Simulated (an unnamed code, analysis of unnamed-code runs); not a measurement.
# Migration in KAsF6 (R-3): V_F hop (2.5 Å), charge +1, part 3 of 3

Wanted: path and barrier of a jump of F in KAsF6 (R-3) at charge +1. The case: V_F hop (2.5 Å), in a cell of 64 host atoms with 1 F taken out.

unnamed code; plane-wave PAW DFT, PBEsol; nudged elastic band between two relaxed defect structures at fixed charge in a uniform background.

So far: Starting point; Relaxation of the start point, charge +1; Relaxation of the end point, charge +1.

## Step 4: Nudged elastic band, charge +1

3 movable images are laid between the ends on a pair-potential path, which keeps atoms from colliding in the first guess. Each image feels the true force across the path and a spring force along it. The highest image is set to climb to the top of the path.

This step: plane-wave PAW DFT, PBEsol; nudged elastic band between two relaxed defect structures at fixed charge in a uniform background.

Contents of qp1.neb/input.yaml:

```yaml
crystal:
  lattice:
    - [7.45954643, 4.30677114, 4.82164647]
    - [-7.45954643, 4.30677114, 4.82164647]
    - [0.0, -8.61354228, 4.82164647]
  atoms:
    - { symbol: K, position: [0.24507984, 0.24176412, 0.2336412] }
    - { symbol: As, position: [0.00262191, 0.00411002, 0.0028473] }
    - { symbol: F, position: [0.13848432, 0.46667614, 0.11591026] }
    - { symbol: F, position: [0.11091147, 0.13694189, 0.4673669] }
    - { symbol: F, position: [0.03725825, 0.3847039, 0.36547631] }
    - { symbol: F, position: [0.38259276, 0.35980858, 0.02627786] }
    - { symbol: F, position: [0.35815972, 0.04109082, 0.38054199] }
    - { symbol: F, position: [0.46323626, 0.11501618, 0.13550562] }
    - { symbol: K, position: [0.23711243, 0.24203144, 0.75960403] }
    - { symbol: As, position: [-0.00273754, -0.0026101, 0.50137072] }
    - { symbol: F, position: [0.13987977, 0.46002871, 0.61665985] }
    - { symbol: F, position: [0.10965729, 0.14536528, 0.96373415] }
    - { symbol: F, position: [0.03747034, 0.39190548, 0.86499236] }
    - { symbol: F, position: [0.35874641, 0.03808247, 0.88571692] }
    - { symbol: F, position: [0.45680442, 0.12237618, 0.62920583] }
    - { symbol: K, position: [0.23978913, 0.76749444, 0.24048331] }
    - { symbol: As, position: [-0.00165676, 0.50244227, 0.00385981] }
    - { symbol: F, position: [0.14534064, 0.96782184, 0.11010506] }
    - { symbol: F, position: [0.11262407, 0.6343113, 0.46453324] }
    - { symbol: F, position: [0.03464926, 0.8876781, 0.36029005] }
    - { symbol: F, position: [0.39099435, 0.86352696, 0.03678249] }
    - { symbol: F, position: [0.35354606, 0.45136108, 0.46622567] }
    - { symbol: F, position: [0.45229144, 0.60686872, 0.13784059] }
    - { symbol: K, position: [0.23970849, 0.75595625, 0.756864] }
    - { symbol: As, position: [0.0003845, 0.49697277, 0.50458649] }
    - { symbol: F, position: [0.1346708, 0.9559605, 0.61201828] }
    - { symbol: F, position: [0.10810312, 0.64327024, 0.9662647] }
    - { symbol: F, position: [0.03846465, 0.89509129, 0.86123092] }
    - { symbol: F, position: [0.3856635, 0.86742918, 0.53514048] }
    - { symbol: F, position: [0.35913479, 0.54392631, 0.88346258] }
    - { symbol: F, position: [0.51047853, 0.62112255, 0.63626504] }
    - { symbol: K, position: [0.7612649, 0.24337579, 0.24417463] }
    - { symbol: As, position: [0.50009399, 0.00285101, -0.00358388] }
    - { symbol: F, position: [0.6322423, 0.46175567, 0.10763067] }
    - { symbol: F, position: [0.60850003, 0.14302945, 0.45423785] }
    - { symbol: F, position: [0.53772033, 0.38652752, 0.3521572] }
    - { symbol: F, position: [0.88861509, 0.36172069, 0.04143202] }
    - { symbol: F, position: [0.85978677, 0.03854532, 0.39042394] }
    - { symbol: F, position: [0.96676177, 0.11268127, 0.14463415] }
    - { symbol: K, position: [0.75860896, 0.23826465, 0.76006934] }
    - { symbol: As, position: [0.49699201, 0.00569816, 0.49508323] }
    - { symbol: F, position: [0.63898183, 0.43314455, 0.5976667] }
    - { symbol: F, position: [0.60930063, 0.14219496, 0.95620877] }
    - { symbol: F, position: [0.53664385, 0.39723773, 0.85401932] }
    - { symbol: F, position: [0.88943465, 0.35876071, 0.54446391] }
    - { symbol: F, position: [0.85962156, 0.04029213, 0.89570588] }
    - { symbol: F, position: [0.95961466, 0.10672306, 0.64260831] }
    - { symbol: K, position: [0.75661168, 0.76137789, 0.23407197] }
    - { symbol: As, position: [0.4954253, 0.50254966, -0.00402319] }
    - { symbol: F, position: [0.64168601, 0.96729502, 0.10690683] }
    - { symbol: F, position: [0.59918468, 0.63766728, 0.42306745] }
    - { symbol: F, position: [0.53578663, 0.89069221, 0.3592904] }
    - { symbol: F, position: [0.89534909, 0.86245788, 0.04149684] }
    - { symbol: F, position: [0.858808, 0.53376279, 0.39446076] }
    - { symbol: F, position: [0.95914989, 0.61291164, 0.14299404] }
    - { symbol: K, position: [0.763827, 0.76844453, 0.77095161] }
    - { symbol: As, position: [0.52803058, 0.50491397, 0.49447822] }
    - { symbol: F, position: [0.6349688, 0.97097466, 0.61037509] }
    - { symbol: F, position: [0.60795275, 0.64574771, 0.96636004] }
    - { symbol: F, position: [0.53751703, 0.89081917, 0.85739636] }
    - { symbol: F, position: [0.88340466, 0.85795475, 0.53593602] }
    - { symbol: F, position: [0.85835291, 0.53891061, 0.89231244] }
    - { symbol: F, position: [0.96255379, 0.61044552, 0.64265583] }
total_charge: 1
basis:
  ecutwfc: 420
  xc_grid: 2
hamiltonian:
  xc: pbesol
kpoints:
  mp_grid: { grid: [1, 1, 1] }
scf:
  occupations: { method: fixed }
  max_iter: 60
output:
  forces: true
neb:
  images: 3
  f_tol: 0.03
  climbing: true
  initial_path: idpp
  max_iterations: 45
  order_check: false
  final_atoms:
    - { symbol: K, position: [0.23223064, 0.24722027, 0.24057837] }
    - { symbol: As, position: [0.00098385, 0.0052259, 0.00303881] }
[... 4 atom lines left out ...]
    - { symbol: F, position: [0.36369515, 0.03977931, 0.38338177] }
    - { symbol: F, position: [0.46547494, 0.11416218, 0.13600555] }
[... 6 atom lines left out ...]
    - { symbol: F, position: [0.46260027, 0.11519575, 0.63301744] }
[... 6 atom lines left out ...]
    - { symbol: F, position: [0.35068779, 0.54032443, 0.38496396] }
[... 8 atom lines left out ...]
    - { symbol: F, position: [0.42162426, 0.60270025, 0.63612993] }
[... 3 atom lines left out ...]
    - { symbol: F, position: [0.61490668, 0.1424069, 0.45890712] }
    - { symbol: F, position: [0.46437041, 0.35621551, 0.45069972] }
[... 4 atom lines left out ...]
    - { symbol: As, position: [0.50274212, 0.00291392, 0.4957826] }
    - { symbol: F, position: [0.6345889, 0.51336094, 0.61996873] }
[... 8 atom lines left out ...]
    - { symbol: F, position: [0.59627733, 0.6411971, 0.43143533] }
[... 5 atom lines left out ...]
    - { symbol: As, position: [0.49286286, 0.53083277, 0.50359762] }
[... 5 atom lines left out ...]
    - { symbol: F, position: [0.9650483, 0.61022612, 0.64492212] }
```

On the command line:

```
$ dft run input.yaml --threads 4 --pin off --max-ram 7536MiB --backend cpu --events-out ev --progress --plain --runs-dir out
```

Numbers of over 12 decimals in the logs are rounded to 6 here.

What it wrote:

```text
[...]
Warning: neb: disabling space-group detection — the band's intermediate images generally break the endpoint symmetry, so no spatial operation reduces the k-mesh or symmetrises the density, except that a semilocal band can use its path's symmetry ahead of [...]
[...]
parallel-image band execution: 3 concurrent image workers
NEB image 0
Crystal: 63 atoms, lattice volume = 929.417 Å³
Basis set: ecut = 420 eV, 18215 PW (Γ), exchange–correlation on 144×144×144 points (8 copies of the dense FFT grid, shifted against one another)
Bands: 323, of which v1, the nominal top of the filled ones, is band 260 counted from 1 (259 counted from 0)
Symmetry: 1 space group operations
k-points: 1
[...]
SCF iter   1: F=—  HF=-88279.140822 eV  |F-HF|=—  |Δ(HF+E_count)|=         —  Δρ=8.91e-3  dr2=6.49e-1  ethr=1.77e-3  ⟨swp⟩=5.0  Hψ=1148  notcnv=0  defer=58
[...]
SCF iter  10: F=-88278.927458 eV  HF=-88278.927458 eV  |F-HF|=3.12e-8  |Δ(HF+E_count)|=   1.07e-7  Δρ=1.31e-6  dr2=2.04e-8  ethr=1.92e-11  ⟨swp⟩=4.0  Hψ=889  notcnv=0
SCF 1 converged in 10 iterations: F = -88278.927458 eV  dr2 = 2.04e-8
[...]
NSCF: frozen V_eff on 1 k-points
NEB image 4
SCF iter   1: F=—  HF=-88279.140903 eV  |F-HF|=—  |Δ(HF+E_count)|=         —  Δρ=8.91e-3  dr2=6.50e-1  ethr=1.77e-3  ⟨swp⟩=5.0  Hψ=1148  notcnv=0  defer=58
[...]
SCF iter  10: F=-88278.927466 eV  HF=-88278.927466 eV  |F-HF|=3.17e-8  |Δ(HF+E_count)|=   1.09e-7  Δρ=1.32e-6  dr2=2.07e-8  ethr=1.92e-11  ⟨swp⟩=4.0  Hψ=889  notcnv=0
SCF 2 converged in 10 iterations: F = -88278.927466 eV  dr2 = 2.07e-8
[...]
NEB end point (image 0): max|allowed force component| = 3.502e-3 eV/Å (the criterion of neb.relax_end_points is 1.000e-2)
NEB end point (image 4): max|allowed force component| = 1.332e-2 eV/Å (the criterion of neb.relax_end_points is 1.000e-2)
NEB image 1
SCF iter   1: F=—  HF=-88278.992247 eV  |F-HF|=—  |Δ(HF+E_count)|=         —  Δρ=8.90e-3  dr2=6.50e-1  ethr=1.77e-3  ⟨swp⟩=5.0  Hψ=1150  notcnv=0  defer=58
[...]
SCF iter  10: F=-88278.778377 eV  HF=-88278.778377 eV  |F-HF|=3.80e-8  |Δ(HF+E_count)|=   1.51e-7  Δρ=1.40e-6  dr2=2.37e-8  ethr=1.92e-11  ⟨swp⟩=4.0  Hψ=896  notcnv=0
SCF 3 converged in 10 iterations: F = -88278.778377 eV  dr2 = 2.37e-8
NEB image 2
SCF iter   1: F=—  HF=-88278.870053 eV  |F-HF|=—  |Δ(HF+E_count)|=         —  Δρ=8.93e-3  dr2=6.59e-1  ethr=1.77e-3  ⟨swp⟩=4.0  Hψ=1154  notcnv=0  defer=58
[...]
SCF iter  10: F=-88278.651476 eV  HF=-88278.651476 eV  |F-HF|=4.32e-8  |Δ(HF+E_count)|=   2.27e-7  Δρ=1.59e-6  dr2=2.92e-8  ethr=1.92e-11  ⟨swp⟩=4.0  Hψ=957  notcnv=0
SCF 4 converged in 10 iterations: F = -88278.651476 eV  dr2 = 2.92e-8
NEB image 3
SCF iter   1: F=—  HF=-88278.983789 eV  |F-HF|=—  |Δ(HF+E_count)|=         —  Δρ=8.94e-3  dr2=6.60e-1  ethr=1.77e-3  ⟨swp⟩=4.0  Hψ=1152  notcnv=0  defer=58
[...]
SCF iter  10: F=-88278.765297 eV  HF=-88278.765297 eV  |F-HF|=4.13e-8  |Δ(HF+E_count)|=   1.94e-7  Δρ=1.54e-6  dr2=2.75e-8  ethr=1.92e-11  ⟨swp⟩=4.0  Hψ=909  notcnv=0
SCF 5 converged in 10 iterations: F = -88278.765297 eV  dr2 = 2.75e-8
NEB iter   1: max|band force component| = 1.714e0 eV/Å  barrier→ = 0.2760 eV  barrier← = 0.2760 eV  Δτ_max = 0.1857 Å  (50 SCF iters)
NEB image 1
[...]
SCF iter   9: F=-88278.864381 eV  HF=-88278.864381 eV  |F-HF|=1.96e-8  |Δ(HF+E_count)|=   4.27e-8  Δρ=1.90e-6  dr2=2.75e-8  ethr=1.92e-11  ⟨swp⟩=3.0  Hψ=1054  notcnv=0
SCF 6 converged in 9 iterations: F = -88278.864381 eV  dr2 = 2.75e-8
NEB image 2
[...]
SCF iter   9: F=-88278.804060 eV  HF=-88278.804060 eV  |F-HF|=3.18e-8  |Δ(HF+E_count)|=   9.26e-8  Δρ=2.35e-6  dr2=4.57e-8  ethr=1.92e-11  ⟨swp⟩=3.0  Hψ=1327  notcnv=0
SCF 7 converged in 9 iterations: F = -88278.804060 eV  dr2 = 4.57e-8
NEB image 3
[...]
SCF iter   9: F=-88278.855985 eV  HF=-88278.855985 eV  |F-HF|=1.45e-8  |Δ(HF+E_count)|=   4.42e-8  Δρ=1.85e-6  dr2=2.60e-8  ethr=1.92e-11  ⟨swp⟩=3.0  Hψ=1065  notcnv=0
SCF 8 converged in 9 iterations: F = -88278.855985 eV  dr2 = 2.60e-8
NEB iter   2: max|band force component| = 9.609e-1 eV/Å  barrier→ = 0.1234 eV  barrier← = 0.1234 eV  Δτ_max = 0.1342 Å  (27 SCF iters)
NEB image 1
[...]
SCF iter   9: F=-88278.891613 eV  HF=-88278.891613 eV  |F-HF|=1.64e-8  |Δ(HF+E_count)|=   2.63e-8  Δρ=1.62e-6  dr2=2.03e-8  ethr=1.92e-11  ⟨swp⟩=2.0  Hψ=1068  notcnv=0
SCF 9 converged in 9 iterations: F = -88278.891613 eV  dr2 = 2.03e-8
NEB image 2
[...]
SCF iter   9: F=-88278.849137 eV  HF=-88278.849137 eV  |F-HF|=4.59e-8  |Δ(HF+E_count)|=   1.36e-7  Δρ=2.02e-6  dr2=3.62e-8  ethr=1.92e-11  ⟨swp⟩=3.0  Hψ=1268  notcnv=0
SCF 10 converged in 9 iterations: F = -88278.849137 eV  dr2 = 3.62e-8
NEB image 3
[...]
SCF iter   9: F=-88278.889420 eV  HF=-88278.889420 eV  |F-HF|=4.09e-8  |Δ(HF+E_count)|=   7.63e-8  Δρ=1.69e-6  dr2=2.72e-8  ethr=1.92e-11  ⟨swp⟩=3.0  Hψ=1090  notcnv=0
SCF 11 converged in 9 iterations: F = -88278.889420 eV  dr2 = 2.72e-8
NEB iter   3: max|band force component| = 1.676e-1 eV/Å  barrier→ = 0.0783 eV  barrier← = 0.0783 eV  CI = image 2  Δτ_max = 0.0477 Å  (27 SCF iters)
[...]
NEB iter   4: max|band force component| = 8.842e-2 eV/Å  barrier→ = 0.0707 eV  barrier← = 0.0707 eV  CI = image 2  Δτ_max = 0.0358 Å  (27 SCF iters)
[...]
NEB iter   5: max|band force component| = 7.191e-2 eV/Å  barrier→ = 0.0691 eV  barrier← = 0.0691 eV  CI = image 2  Δτ_max = 0.1036 Å  (21 SCF iters)
[...]
NEB iter   6: max|band force component| = 7.471e-2 eV/Å  barrier→ = 0.0686 eV  barrier← = 0.0686 eV  CI = image 2  Δτ_max = 0.0219 Å  (24 SCF iters)
NEB image 1
[...]
SCF iter   7: F=-88278.907639 eV  HF=-88278.907639 eV  |F-HF|=2.97e-8  |Δ(HF+E_count)|=   1.45e-8  Δρ=1.64e-6  dr2=2.61e-8  ethr=1.92e-11  ⟨swp⟩=2.0  Hψ=1049  notcnv=0
SCF 21 converged in 7 iterations: F = -88278.907639 eV  dr2 = 2.61e-8
NEB image 2
[...]
SCF iter   7: F=-88278.859026 eV  HF=-88278.859026 eV  |F-HF|=1.28e-8  |Δ(HF+E_count)|=   8.28e-9  Δρ=1.18e-6  dr2=1.69e-8  ethr=1.92e-11  ⟨swp⟩=4.0  Hψ=853  notcnv=0
SCF 22 converged in 7 iterations: F = -88278.859026 eV  dr2 = 1.69e-8
NEB image 3
[...]
SCF iter   7: F=-88278.909929 eV  HF=-88278.909929 eV  |F-HF|=3.07e-8  |Δ(HF+E_count)|=   2.48e-8  Δρ=2.13e-6  dr2=4.33e-8  ethr=1.92e-11  ⟨swp⟩=2.0  Hψ=1067  notcnv=0
SCF 23 converged in 7 iterations: F = -88278.909929 eV  dr2 = 4.33e-8
NEB image 1
[...]
NEB image 3
[...]
NEB image 2
[...]
the band table was solved once a step of the walk had ended and its energy, with any forces and stress, was formed, with the checks that follow a solve (1349 applications of the Hamiltonian). They found nothing against the state; [...]
NEB iter   7: max|band force component| = 2.420e-2 eV/Å  barrier→ = 0.0684 eV  barrier← = 0.0684 eV  CI = image 2  Δτ_max = 0.0000 Å  (21 SCF iters)
SCF converged after 7 iterations
Free energy (F): -88278.859026 eV
[...]
Internal energy: -88278.859026 eV  (E = F + TS)
E sigma→0 (E₀):  -88278.859026 eV
Fermi energy:    0.545385 eV
[...]
--- Forces (eV/Å), atoms counted from 1 ---
  atom   1  K     -0.00074843     0.00101618     0.00004836
  atom   2  As    -0.00138422     0.00194383     0.00668875
  [... 4 atoms left out ...]
  atom   7  F     -0.00015773    -0.00066559    -0.00119013
  [... 7 atoms left out ...]
  atom  15  F     -0.00024460    -0.00036860    -0.00053870
  [... 6 atoms left out ...]
  atom  22  F      0.00182097    -0.00021906    -0.00227582
  [... 8 atoms left out ...]
  atom  31  F     -0.00139245     0.00009349    -0.00147999
  [... 3 atoms left out ...]
  atom  35  F     -0.00061744    -0.00110771    -0.00126712
  atom  36  F     -0.00217394    -0.00005778    -0.00209800
  [... 5 atoms left out ...]
  atom  42  F      0.00123228    -0.00031134    -0.00075441
  [... 8 atoms left out ...]
  atom  51  F      0.00076322    -0.00194791    -0.00325520
  [... 5 atoms left out ...]
  atom  57  As    -0.00041577     0.00291762     0.01157291
  [... 6 atoms left out ...]
  max |Σ_I F_I| component: 3.80e-5 eV/Å
--- Band table (eV) ---
[...]
this run last wrote the band of iteration 7 to <dir>
--- NEB band (5 images, 7 band iterations, 197 SCF iterations) ---
  forward barrier  = 0.068432 eV
  backward barrier = 0.068441 eV
  climbing image's point = of an order that was not read
  energies are F+E_penalty+E_count in eV, relative to image 0
  image     s (Å)  Δ vs image 0  max|band force component| (eV/Å)
      0    0.0000      0.000000                                 —
      1    0.6842      0.019818                          1.896e-2
  *   2    1.3684      0.068432                          1.158e-2
      3    2.1004      0.017528                          2.420e-2
      4    2.8324     -0.000009                                 —
  climbing-image geometry (image 2):
  cell:  # Å, volume = 929.4175 Å³
    - [7.45954643, 4.30677114, 4.82164647]
    - [-7.45954643, 4.30677114, 4.82164647]
    - [0.0, -8.61354228, 4.82164647]
  atoms:
    - { symbol: K, position: [0.236713, 0.243863, 0.236679] }
    - { symbol: As, position: [-0.000420, 0.001821, 0.001750] }
    - { symbol: F, position: [0.135633, 0.464778, 0.114308] }
    - { symbol: F, position: [0.112092, 0.139587, 0.469206] }
    - { symbol: F, position: [0.032931, 0.384115, 0.361156] }
    - { symbol: F, position: [0.379832, 0.358395, 0.033536] }
    - { symbol: F, position: [0.361080, 0.046501, 0.383287] }
    - { symbol: F, position: [0.463309, 0.113766, 0.136229] }
    - { symbol: K, position: [0.236909, 0.240869, 0.765013] }
    - { symbol: As, position: [-0.001171, -0.000694, 0.502916] }
    - { symbol: F, position: [0.144557, 0.459950, 0.608553] }
    - { symbol: F, position: [0.106639, 0.144010, 0.964096] }
    - { symbol: F, position: [0.036200, 0.392403, 0.862918] }
    - { symbol: F, position: [0.357614, 0.035169, 0.886906] }
    - { symbol: F, position: [0.457922, 0.122116, 0.632899] }
    - { symbol: K, position: [0.240449, 0.764718, 0.243256] }
    - { symbol: As, position: [-0.003848, 0.501492, 0.002449] }
    - { symbol: F, position: [0.141807, 0.966458, 0.110346] }
    - { symbol: F, position: [0.107576, 0.635208, 0.459263] }
    - { symbol: F, position: [0.037112, 0.890512, 0.361695] }
    - { symbol: F, position: [0.389630, 0.861948, 0.039585] }
    - { symbol: F, position: [0.348982, 0.519902, 0.408617] }
    - { symbol: F, position: [0.451563, 0.605911, 0.144736] }
    - { symbol: K, position: [0.237766, 0.755637, 0.757892] }
    - { symbol: As, position: [-2.3822484173874336e-5, 0.496694, 0.502493] }
    - { symbol: F, position: [0.136510, 0.958440, 0.613660] }
    - { symbol: F, position: [0.106096, 0.643070, 0.966584] }
    - { symbol: F, position: [0.037238, 0.893295, 0.860759] }
    - { symbol: F, position: [0.384209, 0.868257, 0.533575] }
    - { symbol: F, position: [0.359633, 0.542289, 0.890236] }
    - { symbol: F, position: [0.469925, 0.612107, 0.636212] }
    - { symbol: K, position: [0.758456, 0.242251, 0.243987] }
    - { symbol: As, position: [0.499113, 0.000136, -0.002253] }
    - { symbol: F, position: [0.628918, 0.458060, 0.118093] }
    - { symbol: F, position: [0.612727, 0.144515, 0.460931] }
    - { symbol: F, position: [0.516123, 0.375555, 0.376208] }
    - { symbol: F, position: [0.885890, 0.360063, 0.038060] }
    - { symbol: F, position: [0.861227, 0.040071, 0.391800] }
    - { symbol: F, position: [0.961599, 0.109850, 0.142930] }
    - { symbol: K, position: [0.755870, 0.239790, 0.756856] }
    - { symbol: As, position: [0.497757, 0.007033, 0.497156] }
    - { symbol: F, position: [0.639535, 0.470487, 0.602417] }
    - { symbol: F, position: [0.608503, 0.138122, 0.955676] }
    - { symbol: F, position: [0.536408, 0.393912, 0.863027] }
    - { symbol: F, position: [0.892090, 0.358653, 0.546170] }
    - { symbol: F, position: [0.857203, 0.036990, 0.893251] }
    - { symbol: F, position: [0.960538, 0.108063, 0.644027] }
    - { symbol: K, position: [0.759627, 0.763213, 0.236814] }
    - { symbol: As, position: [0.494427, 0.500066, 0.003810] }
    - { symbol: F, position: [0.640868, 0.964788, 0.108136] }
    - { symbol: F, position: [0.608799, 0.649307, 0.434019] }
    - { symbol: F, position: [0.536485, 0.893972, 0.359854] }
    - { symbol: F, position: [0.892523, 0.859441, 0.039590] }
    - { symbol: F, position: [0.855388, 0.532480, 0.396142] }
    - { symbol: F, position: [0.955937, 0.610612, 0.141909] }
    - { symbol: K, position: [0.761534, 0.760030, 0.770842] }
    - { symbol: As, position: [0.513963, 0.521777, 0.491820] }
    - { symbol: F, position: [0.633436, 0.967706, 0.612119] }
    - { symbol: F, position: [0.609112, 0.641739, 0.974478] }
    - { symbol: F, position: [0.535228, 0.886160, 0.859243] }
    - { symbol: F, position: [0.885592, 0.859150, 0.536852] }
    - { symbol: F, position: [0.856493, 0.538516, 0.890624] }
    - { symbol: F, position: [0.966975, 0.609398, 0.643766] }
```

The job ended after 3.6 min (4 threads of Arm Neoverse V1, shared host; peak memory 2.9 GiB; 11 min of CPU time).

In the SCF lines HF is the Harris–Foulkes energy and dr2 the Hartree energy of the density residual, in eV; the loop may stop once dr2 is under the threshold and the program's other checks hold. Hψ counts applications of the Hamiltonian.

The path, image by image:

| image | path (Å) | energy (eV) | F36: x, y, z (Å) |
| --- | --- | --- | --- |
| 0 | 0.000 | 0.0000 | 1.128, 0.947, 6.154 |
| 1 | 0.684 | 0.0198 | 1.068, 0.888, 6.164 |
| 2 | 1.368 | 0.0684 | 1.049, 0.600, 6.113 |
| 3 | 2.100 | 0.0175 | 0.961, 0.173, 6.095 |
| 4 | 2.832 | 0.0000 | 0.807, -0.348, 6.130 |

Numbers from this step:

- free energy: -88278.8590 eV
- barrier forward: 0.06843 eV
- barrier backward: 0.06844 eV
- end less start: -8.66e-6 eV
- hop length: 1.335 Å

Track of the atom that was set to move:

| image | x (Å) | y (Å) | z (Å) | nearest neighbour | distance (Å) |
| --- | --- | --- | --- | --- | --- |
| 0 | 1.128 | 0.947 | 6.154 | As | 1.718 |
| 1 | 1.068 | 0.888 | 6.164 | As | 1.716 |
| 2 | 1.049 | 0.6 | 6.113 | As | 1.713 |
| 3 | 0.961 | 0.173 | 6.095 | As | 1.701 |
| 4 | 0.807 | -0.348 | 6.13 | As | 1.699 |

The band met its tolerance of 0.03 eV/Å after 7 iterations, with image 2 on top (the start counts as 0). F36, which moves farthest between the ends, has 1 As at 1.72 Å nearest at the start and 1 As at 1.71 Å at the top.

## Step 5: Results

| Item | Value |
| --- | --- |
| barrier forward | 0.07 eV |
| barrier backward | 0.07 eV |
| end less start | 0.00 eV |
| hop length | 1.33 Å |
| band iterations, as the log counts them | 7 |

The top of the band lies 0.07 eV above the start and 0.07 eV above the end. The order of the top as a saddle was not checked for all atoms, so a bent path could be lower. No image-charge correction is applied; it largely cancels along a path if the charge stays localised alike. Keep in mind: sampling at the zone centre alone can move energies of charged and open-shell states by tenths of an eV or more in cells of this size.

[Logs are printed without paths, hosts, clocks, repeated set-up lines and the standing remarks that a program may print on its own settings, such as how far it seeks lower states.]

[Hosts, paths, dates, database ids (printed as entryN), source tags and the programs' standing remarks are cut or masked in the printed files.]
